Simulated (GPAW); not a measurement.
# Ag L₃ ELNES/XANES of AgI (F-43m) from DFT

Aim: the near-edge shape at the Ag L₃ edge of AgI (F-43m), and what the core hole does to it.

Program: GPAW 26.7.0. Level of theory: X-ray absorption from dipole matrix elements to empty bands, plane-wave PAW revPBE. Results are calculated unless marked as measured.

The database entry behind the starting cell differs from later determinations by our own check (about 0.3 % short), so it need not match the best structure at ambient conditions.

## Step 1: Set-up

It takes space group F-43m (No. 216, cubic). The conventional cell has a = 6.473 Å, b = 6.473 Å, c = 6.473 Å, α = 90.00°, β = 90.00°, γ = 90.00°. Nearest to I lie 4 Ag at 2.80 Å. Nearest to Ag lie 4 I at 2.80 Å. Farther neighbours and most contacts between anions are not listed.

Coordinates:

```cif
data_structure
_symmetry_space_group_name_H-M 'F-43m'
_symmetry_Int_Tables_number 216
_cell_length_a 6.4730
_cell_length_b 6.4730
_cell_length_c 6.4730
_cell_angle_alpha 90.000
_cell_angle_beta 90.000
_cell_angle_gamma 90.000
_cell_volume 271.22
loop_
_atom_site_label
_atom_site_type_symbol
_atom_site_symmetry_multiplicity
_atom_site_Wyckoff_symbol
_atom_site_fract_x
_atom_site_fract_y
_atom_site_fract_z
_atom_site_occupancy
I1 I 4 c 0.25000 0.25000 0.25000 1
Ag1 Ag 4 a 0.00000 0.00000 0.00000 1
```

## Step 2: Ground state of the crystal

A plain self-consistent run shows whether there is a gap, which decides the set-up of the core-hole run.

The input, scf.py:

```python
import numpy as np
from ase import Atoms
from ase.parallel import parprint, paropen
from gpaw import GPAW, PW, FermiDirac, Mixer, MixerDif, setup_paths
from gpaw.test import gen
setup_paths.insert(0, '.')
gen('Ag', name='nch2p', xcname='revPBE', corehole=(2, 1, 0), write_xml=True)
from gpaw.mpi import world
world.barrier()

atoms = Atoms('IAg',
    cell=[[0, 3.2365, 3.2365],
     [3.2365, 0, 3.2365],
     [3.2365, 3.2365, 0]],
    scaled_positions=[[0.75, 0.75, 0.75],
     [0, 0, 0]],
    pbc=True)
atoms.calc = calc = GPAW(legacy_gpaw=True, mode=PW(430, force_complex_dtype=True), xc='revPBE', setups={1: 'nch2p'},
    kpts={'size': (7, 7, 7), 'gamma': True}, occupations=FermiDirac(0.05),
    charge=0, mixer=Mixer(0.1, 5, 50), maxiter=150,
    convergence={'density': 0.0001, 'eigenstates': 1e-6}, txt='scf.txt')
energy = atoms.get_potential_energy() + calc.get_reference_energy()
ef = calc.get_fermi_level()
out = dict(energy=energy, fermi=ef, forces=atoms.get_forces().tolist())
parprint(f'all-electron energy {energy:.4f} eV, Fermi level {ef:.4f} eV')
ev = np.array([[calc.get_eigenvalues(k, s) for k in range(len(calc.get_ibz_k_points()))] for s in range(calc.get_number_of_spins())])
out['homo'], out['lumo'], out['counts'] = ev[ev < ef].max(), ev[ev > ef].min(), sorted(set((ev < ef).sum((0, 2)).tolist()))
out['filled'] = (ev[:, 0] < ef).sum(1).tolist()
import json
with paropen('out.json', 'w') as f:
    json.dump(out, f)
```

Run with:

```sh
> OMP_NUM_THREADS=1 mpirun -n 4 gpaw python scf.py
```

Numbers of over 12 decimals in the logs are rounded to 6 here.

The log of the run:

```text
Input parameters:
  convergence: {density: 0.0001,
                eigenstates: 1e-06}
  kpts: {gamma: True,
         size: (7, 7, 7)}
  maxiter: 150
  mixer: {backend: pulay,
          beta: 0.1,
          method: separate,
          nmaxold: 5,
          weight: 50}
  mode: {ecut: 430.0,
         force_complex_dtype: True,
         name: pw}
  occupations: {fixmagmom: False,
                name: fermi-dirac,
                width: 0.05}
  setups: {1: nch2p}
  xc: revPBE

Initialize ...

[... PAW data sets ...]

Reference energy: -338151.474602  # eV

Spin-paired calculation

[... convergence settings ...]
Symmetries present (total): 24
  [... symmetry matrices ...]

343 k-points: 7 x 7 x 7 Monkhorst-Pack grid
20 k-points in the irreducible part of the Brillouin zone
       k-points in crystal coordinates                weights
   0:     0.00000000    0.00000000    0.00000000          1/343
   1:     0.14285714    0.14285714    0.00000000          6/343
   2:     0.14285714    0.14285714    0.14285714          8/343
   3:     0.28571429    0.14285714    0.14285714         12/343
   4:     0.28571429    0.28571429    0.00000000          6/343
   5:     0.28571429    0.28571429    0.14285714         24/343
   6:     0.28571429    0.28571429    0.28571429          8/343
   7:     0.42857143   -0.28571429   -0.28571429         12/343
   8:     0.42857143    0.28571429   -0.42857143         48/343
   9:     0.42857143    0.28571429   -0.28571429         24/343
          ...
  19:     0.42857143    0.42857143    0.42857143          8/343

Wave functions: Plane wave expansion
  Cutoff energy: 430.000 eV
  Number of coefficients (min, max): 1362, 1392
  Pulay-stress correction: 0.000000 eV/Ang^3 (de/decut=0.000000)
  Using FFTW library
  Wavefunction extrapolation:
    Improved wavefunction reuse through dual PAW basis

Occupation numbers: Fermi-Dirac:
  width: 0.0500  # eV

Eigensolver
   Davidson(niter=2)

Densities:
  Coarse grid: 24*24*24 grid
  Fine grid: 48*48*48 grid
  Total Charge: 0.000000

Density mixing:
  Method: separate
  Backend: pulay
  Linear mixing parameter: 0.1
  old densities: 5
  Width of damping distribution: 1.1
  Damping of long wavelength oscillations: 50

[... Hamiltonian set-up ...]
Number of atoms: 2
Number of atomic orbitals: 16
Number of bands in calculation: 16
Number of valence electrons: 24
Bands to converge: occupied

... initialized

Initializing position-dependent things.

Density initialized from atomic densities
Creating initial wave functions:
  16 bands from LCAO basis set

                      I

       Ag

Atomic positions and initial magnetic moments

Positions:
   0 I      4.854750    4.854750    4.854750    ( 0.0000,  0.0000,  0.0000)
   1 Ag     0.000000    0.000000    0.000000    ( 0.0000,  0.0000,  0.0000)

Unit cell:
           periodic     x           y           z      points  spacing
  1. axis:    yes    0.000000    3.236500    3.236500    24     0.1557
  2. axis:    yes    3.236500    0.000000    3.236500    24     0.1557
  3. axis:    yes    3.236500    3.236500    0.000000    24     0.1557

  Lengths:   4.577102   4.577102   4.577102
  Angles:   60.000000  60.000000  60.000000

Effective grid spacing dv^(1/3) = 0.1699

iter:   1    -4.266397
iter:   2    -4.237094   -2.05  -1.70
iter:   3    -4.204176   -2.06  -1.74
iter:   4    -4.203071   -3.17  -1.93
iter:   5    -4.211709c  -2.96  -1.92
iter:   6    -4.205466c  -3.22  -2.61
iter:   7    -4.206592c  -3.65  -2.78
iter:   8    -4.205564c  -4.16  -3.02
iter:   9    -4.205619c  -4.60  -3.45
iter:  10    -4.205601c  -5.80  -3.52
iter:  11    -4.205593c  -6.08c -4.05c

Converged after 11 iterations.

Dipole moment: (4.784564, 4.784564, 4.784564) |e|*Ang

Energy contributions relative to reference atoms: (reference = -338151.474602)

Kinetic:        +12.318411
Potential:      -11.931037
External:        +0.000000
XC:              -4.710474
Entropy (-ST):   -0.000000
Local:           +0.117507
SIC:             +0.000000
--------------------------
Free energy:     -4.205593
Extrapolated:    -4.205593

Showing only first 2 kpts
 Kpt  Band  Eigenvalues  Occupancy
  0    10      3.24514    2.00000
  0    11      3.24514    2.00000
  0    12      4.73031    0.00000
  0    13      9.04308    0.00000

  1    10      2.87723    2.00000
  1    11      2.87723    2.00000
  1    12      5.74601    0.00000
  1    13      8.34192    0.00000

Fermi level: 4.02267

Gap: 1.485 eV
Transition (v -> c):
  (s=0, k=0, n=11, [0.00, 0.00, 0.00]) -> (s=0, k=0, n=12, [0.00, 0.00, 0.00])
No difference between direct/indirect transitions

Forces in eV/Ang:
  0 I     0.00000   -0.00000   -0.00000
  1 Ag    0.00000    0.00000   -0.00000
Scalar-relativistic atomic revPBE calculation for Ag (Silver, Z=47)
Core hole in 2p state (2p occupation: 6.0)
750 radial gridpoints.
|------------------------------------------------|
|------------------------------------------------|
[... the atom generator's iteration count ...]

Energy contributions:
-------------------------
Kinetic:    +5516.848614
XC:          -149.286834
Potential: -10681.658468
-------------------------
Total:      -5314.096689

state      eigenvalue         ekin         rmax
-----------------------------------------------
1s^2.0 :  -929.968010  1181.926748        0.020
2s^2.0 :  -136.964395   243.441829        0.114
2p^6.0 :  -122.933436   232.194596        0.091
3s^2.0 :   -25.109411    67.633088        0.333
3p^6.0 :   -20.486510    62.724736        0.326
3d^10.0:   -13.170635    56.527040        0.274
4s^2.0 :    -3.487572    16.903564        0.823
4p^6.0 :    -2.150416    13.989302        0.877
4d^10.0:    -0.271287     7.693623        1.037
5s^1.0 :    -0.157391     1.379719        2.502
5p^0.0 :    -0.026159     0.388362        3.978
-----------------------------------------------
(units: Bohr and Hartree)

Generating PAW setup
Kinetic energy of the core from tauc = 5489.605519
Cutoffs:
rc(s)=2.430
rc(p)=2.510
rc(d)=2.230
rc(vbar)=2.460
rc(comp)=2.370
rc(nct)=2.510

Kinetic energy of the core states: 5354.596853
Charge: 0.0
Core electrons: 30.0
Valence electrons: 17.0
Pseudo-core charge: 0.068833
Shape function alpha=1.780
Pseudo-electron charge 6.142132
state    eigenvalue         norm
--------------------------------
5s(1) :    -0.157391     1.050310
*s    :     0.842609
4p(6) :    -2.150416     0.097478
5p(0) :    -0.026159     1.000370
4d(10):    -0.271287     0.443812
*d    :     0.728713
--------------------------------

Diagonalizing with gridspacing h=0.050

state   all-electron     PAW
-------------------------------
5s:      -0.157391    -0.157519
4p:      -2.150416    -2.150929
4d:      -0.271287    -0.272105
*f:                    0.066425
-------------------------------
all-electron energy -338155.6802 eV, Fermi level 4.0227 eV
```

Elapsed: 5.7 s, on 4 MPI ranks of Intel Xeon 6975P-C (Granite Rapids), shared host; peak memory 0.18 GiB; 22 s of CPU time.

The mesh shows a gap of 1.49 eV, so the hole is first treated in a charged cell, without the excited electron.

## Step 3: Spectrum without a core hole, Ag atom 2

This cheap baseline ignores the attraction of the hole: it shows the absorber's empty states as they are in the ground state. The data set with a hole of occupation 0 only carries the core orbital.

The absorber has 4 I at 2.80 Å (tetrahedral, site symmetry -43m).

The input, xas.py:

```python
import numpy as np
from ase import Atoms
from ase.parallel import parprint, paropen
from gpaw import GPAW, PW, FermiDirac, Mixer, MixerDif, setup_paths
from gpaw.test import gen
setup_paths.insert(0, '.')
gen('Ag', name='nch2p', xcname='revPBE', corehole=(2, 1, 0), write_xml=True)
from gpaw.mpi import world
world.barrier()

atoms = Atoms('IAg',
    cell=[[0, 3.2365, 3.2365],
     [3.2365, 0, 3.2365],
     [3.2365, 3.2365, 0]],
    scaled_positions=[[0.75, 0.75, 0.75],
     [0, 0, 0]],
    pbc=True)
atoms.calc = calc = GPAW(legacy_gpaw=True, mode=PW(430, force_complex_dtype=True), xc='revPBE', setups={1: 'nch2p'},
    kpts={'size': (7, 7, 7), 'gamma': True}, occupations=FermiDirac(0.02),
    charge=0, mixer=Mixer(0.1, 5, 50), maxiter=150,
    convergence={'density': 0.0001, 'eigenstates': 1e-6}, txt='scf.txt')
energy = atoms.get_potential_energy() + calc.get_reference_energy()
ef = calc.get_fermi_level()
out = dict(energy=energy, fermi=ef, forces=atoms.get_forces().tolist())
parprint(f'all-electron energy {energy:.4f} eV, Fermi level {ef:.4f} eV')
ev = np.array([[calc.get_eigenvalues(k, s) for k in range(len(calc.get_ibz_k_points()))] for s in range(calc.get_number_of_spins())])
out['homo'], out['lumo'], out['counts'] = ev[ev < ef].max(), ev[ev > ef].min(), sorted(set((ev < ef).sum((0, 2)).tolist()))
out['filled'] = (ev[:, 0] < ef).sum(1).tolist()

from ase.units import Ha
from gpaw.xas import dipole_matrix_elements
nb = int(calc.get_number_of_electrons() / 2) + 44
top, nb = nb, nb + 8 + nb // 12
nscf = calc.fixed_density(kpts={'size': (5, 5, 5), 'gamma': True}, nbands=nb,
    convergence={'bands': top, 'eigenstates': 5e-3}, maxiter=60, txt='nscf.txt')
cell = atoms.cell.array
ops = [cell.T @ U.T @ np.linalg.inv(cell.T) for U in nscf.wfs.kd.symmetry.op_scc]
filled = [12]  # bands filled in the ground state, by spin
E = np.arange(-25, 34, 0.1)
fwhm = np.interp(E, [4, 25], [2.4, 3.5])
Y, X, zero, highest = 0, 0, 1e9, 1e9
for spin in range(nscf.get_number_of_spins()):
    wfs = nscf.wfs
    mine = wfs.bd.get_slice()  # this rank's bands
    A = dipole_matrix_elements(wfs.setups[1])
    eps = np.zeros((wfs.kd.nibzkpts, nb))
    d = np.zeros((3, A.shape[1], wfs.kd.nibzkpts, nb), complex)
    for kpt in wfs.kpt_u:
        if kpt.s == spin and 1 in kpt.P_ani:
            eps[kpt.k, mine] = kpt.eps_n * Ha
            d[:, :, kpt.k, mine] = (kpt.weight * wfs.nspins / 2) ** 0.5 * np.inner(A, kpt.P_ani[1])
    world.sum(eps)
    world.sum(d)
    T = np.einsum('amkn,bmkn->abkn', d, d.conj()).real
    T = sum(np.einsum('ai,ijkn,bj->abkn', R, T, R) for R in ops) / len(ops)
    empty = np.ones_like(eps, bool) & (np.arange(nb) >= filled[spin])
    zero, highest = min(zero, eps[empty].min()), min(highest, eps[:, top - 1].min())
    lines = [(eps, T, empty)] if spin == 0 else lines + [(eps, T, empty)]
for eps, T, empty in lines:
    f = np.einsum('aakn->akn', T).reshape(3, -1)
    x = eps.ravel() - zero
    w = np.interp(x, E, fwhm) / 2.35482
    g = np.exp(-0.5 * ((E[:, None] - x) / w) ** 2) / (w * (2 * np.pi) ** 0.5)
    Y = Y + (f * empty.ravel()) @ g.T
    X = X + (f * ~empty.ravel()) @ g.T
out.update(E=E.round(2).tolist(), xas=Y.tolist(), xes=X.tolist(), zero=zero, valid=highest - zero, nk=len(eps), nb=nb)
for i in range(0, len(E), 10):
    parprint(f'{E[i]:7.2f}', *(f'{v:10.3e}' for v in Y[:, i]))
import json
with paropen('out.json', 'w') as f:
    json.dump(out, f)
```

Run with:

```sh
> OMP_NUM_THREADS=1 mpirun -n 4 gpaw python xas.py
```

The log of the run:

```text
Input parameters:
  convergence: {density: 0.0001,
                eigenstates: 1e-06}
  kpts: {gamma: True,
         size: (7, 7, 7)}
  maxiter: 150
  mixer: {backend: pulay,
          beta: 0.1,
          method: separate,
          nmaxold: 5,
          weight: 50}
  mode: {ecut: 430.0,
         force_complex_dtype: True,
         name: pw}
  occupations: {fixmagmom: False,
                name: fermi-dirac,
[...]
*d    :     0.728713
--------------------------------

Diagonalizing with gridspacing h=0.050

state   all-electron     PAW
-------------------------------
5s:      -0.157391    -0.157519
4p:      -2.150416    -2.150929
4d:      -0.271287    -0.272105
*f:                    0.066425
-------------------------------
all-electron energy -338155.6802 eV, Fermi level 4.0280 eV
[...]
32.00  3.691e-06  3.691e-06  3.691e-06
  33.00  4.110e-06  4.110e-06  4.110e-06
[key lines of the parts left out:]
Converged after 11 iterations.
Dipole moment: (4.784564, 4.784564, 4.784564) |e|*Ang
Free energy:     -4.205593
Fermi level: 4.02799
```

Run time: 7.3 s. Hardware: 4 MPI ranks; peak memory 0.19 GiB.

The Ag L₃ spectrum, Ag atom 2, no core hole (energy from the lowest empty level; intensity scaled to a mean of 1 over the first 20 eV):

| E (eV) | intensity |
| --- | --- |
| -2.0 | 0.00 |
| -1.5 | 0.00 |
| -1.0 | 0.01 |
| -0.5 | 0.02 |
| 0.0 | 0.04 |
| 0.5 | 0.10 |
| 1.0 | 0.20 |
| 1.5 | 0.34 |
| 2.0 | 0.50 |
| 2.5 | 0.65 |
| 3.0 | 0.76 |
| 3.5 | 0.84 |
| 4.0 | 0.89 |
| 4.5 | 0.91 |
| 5.0 | 0.91 |
| 5.5 | 0.90 |
| 6.0 | 0.90 |
| 6.5 | 0.92 |
| 7.0 | 0.98 |
| 7.5 | 1.06 |
| 8.0 | 1.12 |
| 8.5 | 1.15 |
| 9.0 | 1.14 |
| 9.5 | 1.10 |
| 10.0 | 1.05 |
| 10.5 | 1.04 |
| 11.0 | 1.06 |
| 11.5 | 1.11 |
| 12.0 | 1.16 |
| 12.5 | 1.18 |
| 13.0 | 1.16 |
| 13.5 | 1.12 |
| 14.0 | 1.08 |
| 14.5 | 1.05 |
| 15.0 | 1.05 |
| 15.5 | 1.09 |
| 16.0 | 1.18 |
| 16.5 | 1.28 |
| 17.0 | 1.38 |
| 17.5 | 1.43 |
| 18.0 | 1.44 |
| 18.5 | 1.39 |
| 19.0 | 1.33 |
| 19.5 | 1.26 |
| 20.0 | 1.24 |
| 20.5 | 1.26 |
| 21.0 | 1.33 |
| 21.5 | 1.42 |
| 22.0 | 1.49 |
| 22.5 | 1.52 |
| 23.0 | 1.47 |
| 23.5 | 1.38 |
| 24.0 | 1.26 |
| 24.5 | 1.15 |
| 25.0 | 1.08 |
| 25.5 | 1.06 |
| 26.0 | 1.10 |
| 26.5 | 1.16 |
| 27.0 | 1.23 |
| 27.5 | 1.29 |
| 28.0 | 1.33 |
| 28.5 | 1.33 |
| 29.0 | 1.30 |
| 29.5 | 1.24 |
| 30.0 | 1.17 |
| 30.5 | 1.11 |
| 31.0 | 1.07 |
| 31.5 | 1.07 |
| 32.0 | 1.11 |

Main maxima below 30 eV (height): 8.6 eV (1.15), 12.6 eV (1.18), 17.8 eV (1.44), 22.4 eV (1.52) and 28.2 eV (1.33). At an L edge the dipole rule selects empty d and s states; the absorber's d shell is nominally full, so the onset shows only d character mixed into the empty bands.

The same matrix elements for filled bands give the Ag L₃ emission of Ag atom 2 (ground-state approximation; energy from the lowest empty level, largest value 1):

| E (eV) | emission |
| --- | --- |
| -24.00 | 0.00 |
| -23.25 | 0.00 |
| -22.50 | 0.00 |
| -21.75 | 0.00 |
| -21.00 | 0.00 |
| -20.25 | 0.00 |
| -19.50 | 0.00 |
| -18.75 | 0.00 |
| -18.00 | 0.00 |
| -17.25 | 0.00 |
| -16.50 | 0.00 |
| -15.75 | 0.00 |
| -15.00 | 0.00 |
| -14.25 | 0.00 |
| -13.50 | 0.00 |
| -12.75 | 0.00 |
| -12.00 | 0.00 |
| -11.25 | 0.00 |
| -10.50 | 0.00 |
| -9.75 | 0.00 |
| -9.00 | 0.00 |
| -8.25 | 0.01 |
| -7.50 | 0.07 |
| -6.75 | 0.25 |
| -6.00 | 0.57 |
| -5.25 | 0.89 |
| -4.50 | 0.99 |
| -3.75 | 0.82 |
| -3.00 | 0.54 |
| -2.25 | 0.32 |
| -1.50 | 0.16 |
| -0.75 | 0.06 |
| 0.00 | 0.02 |
| 0.75 | 0.00 |
| 1.50 | 0.00 |
| 2.25 | 0.00 |
| 3.00 | 0.00 |

Emission maxima: -4.6 eV (1.00).

## Step 4: Supercell without a hole, the energy reference

The photon energy needs a difference of total energies, so the cell and mesh of the coming hole run are first run without a hole.

scf.py: that of step 2 with these lines changed.

```diff
@@ -10,11 +10,17 @@
 
-atoms = Atoms('IAg',
-    cell=[[0, 3.2365, 3.2365],
-     [3.2365, 0, 3.2365],
-     [3.2365, 3.2365, 0]],
+atoms = Atoms('I4Ag4',
+    cell=[[0, 0, 6.473],
+     [6.473, 0, 0],
+     [0, 6.473, 0]],
     scaled_positions=[[0.75, 0.75, 0.75],
-     [0, 0, 0]],
+     [0.75, 0.25, 0.25],
+     [0.25, 0.25, 0.75],
+     [0.25, 0.75, 0.25],
+     [0, 0, 0],
+     [0, 0.5, 0.5],
+     [0.5, 0.5, 0],
+     [0.5, 0, 0.5]],
     pbc=True)
-atoms.calc = calc = GPAW(legacy_gpaw=True, mode=PW(430, force_complex_dtype=True), xc='revPBE', setups={1: 'nch2p'},
-    kpts={'size': (7, 7, 7), 'gamma': True}, occupations=FermiDirac(0.05),
+atoms.calc = calc = GPAW(legacy_gpaw=True, mode=PW(430, force_complex_dtype=True), xc='revPBE', setups={4: 'nch2p'},
+    kpts={'size': (3, 3, 3), 'gamma': True}, occupations=FermiDirac(0.02),
     charge=0, mixer=Mixer(0.1, 5, 50), maxiter=150,
```

Run with:

```sh
> OMP_NUM_THREADS=1 mpirun -n 4 gpaw python scf.py
```

The log of the run:

```text
Input parameters:
  convergence: {density: 0.0001,
                eigenstates: 1e-06}
  kpts: {gamma: True,
         size: (3, 3, 3)}
  maxiter: 150
  mixer: {backend: pulay,
          beta: 0.1,
          method: separate,
          nmaxold: 5,
          weight: 50}
  mode: {ecut: 430.0,
         force_complex_dtype: True,
         name: pw}
  occupations: {fixmagmom: False,
                name: fermi-dirac,
[...]
*s    :     0.842609
4p(6) :    -2.150416     0.097478
5p(0) :    -0.026159     1.000370
4d(10):    -0.271287     0.443812
*d    :     0.728713
--------------------------------

Diagonalizing with gridspacing h=0.050

state   all-electron     PAW
-------------------------------
5s:      -0.157391    -0.157519
4p:      -2.150416    -2.150929
4d:      -0.271287    -0.272105
*f:                    0.066425
-------------------------------
all-electron energy -1352622.7187 eV, Fermi level 4.0280 eV
[key lines of the parts left out:]
Converged after 11 iterations.
Dipole moment: (0.000000, 0.000000, 0.000000) |e|*Ang
Free energy:    -16.824394
Fermi level: 4.02804
```

Wall time 8.3 s (4 MPI ranks); peak memory 0.25 GiB; 32 s of CPU time.

Reference energy: -1352622.719 eV with the cores included.

(Continued in part 2 of 3.)

[Banner, clock and machine lines of the logs are left out without a mark of their own.]

[Logs are printed without paths, hosts, clocks, repeated set-up lines and the standing remarks that a program may print on its own settings, such as how far it seeks lower states.]

[Hosts, paths, dates, database ids (printed as entryN), source tags and the programs' standing remarks are cut or masked in the printed files.]

[Lists of maxima count a maximum above −3 eV only where it reaches 4 % of the highest in the window and stands out from its surroundings by 2 % of it (1.5 % where it reaches 55 %); shoulders and weaker maxima are passed over, and of the rest the first, up to two pre-edge ones and the few strongest are named.]
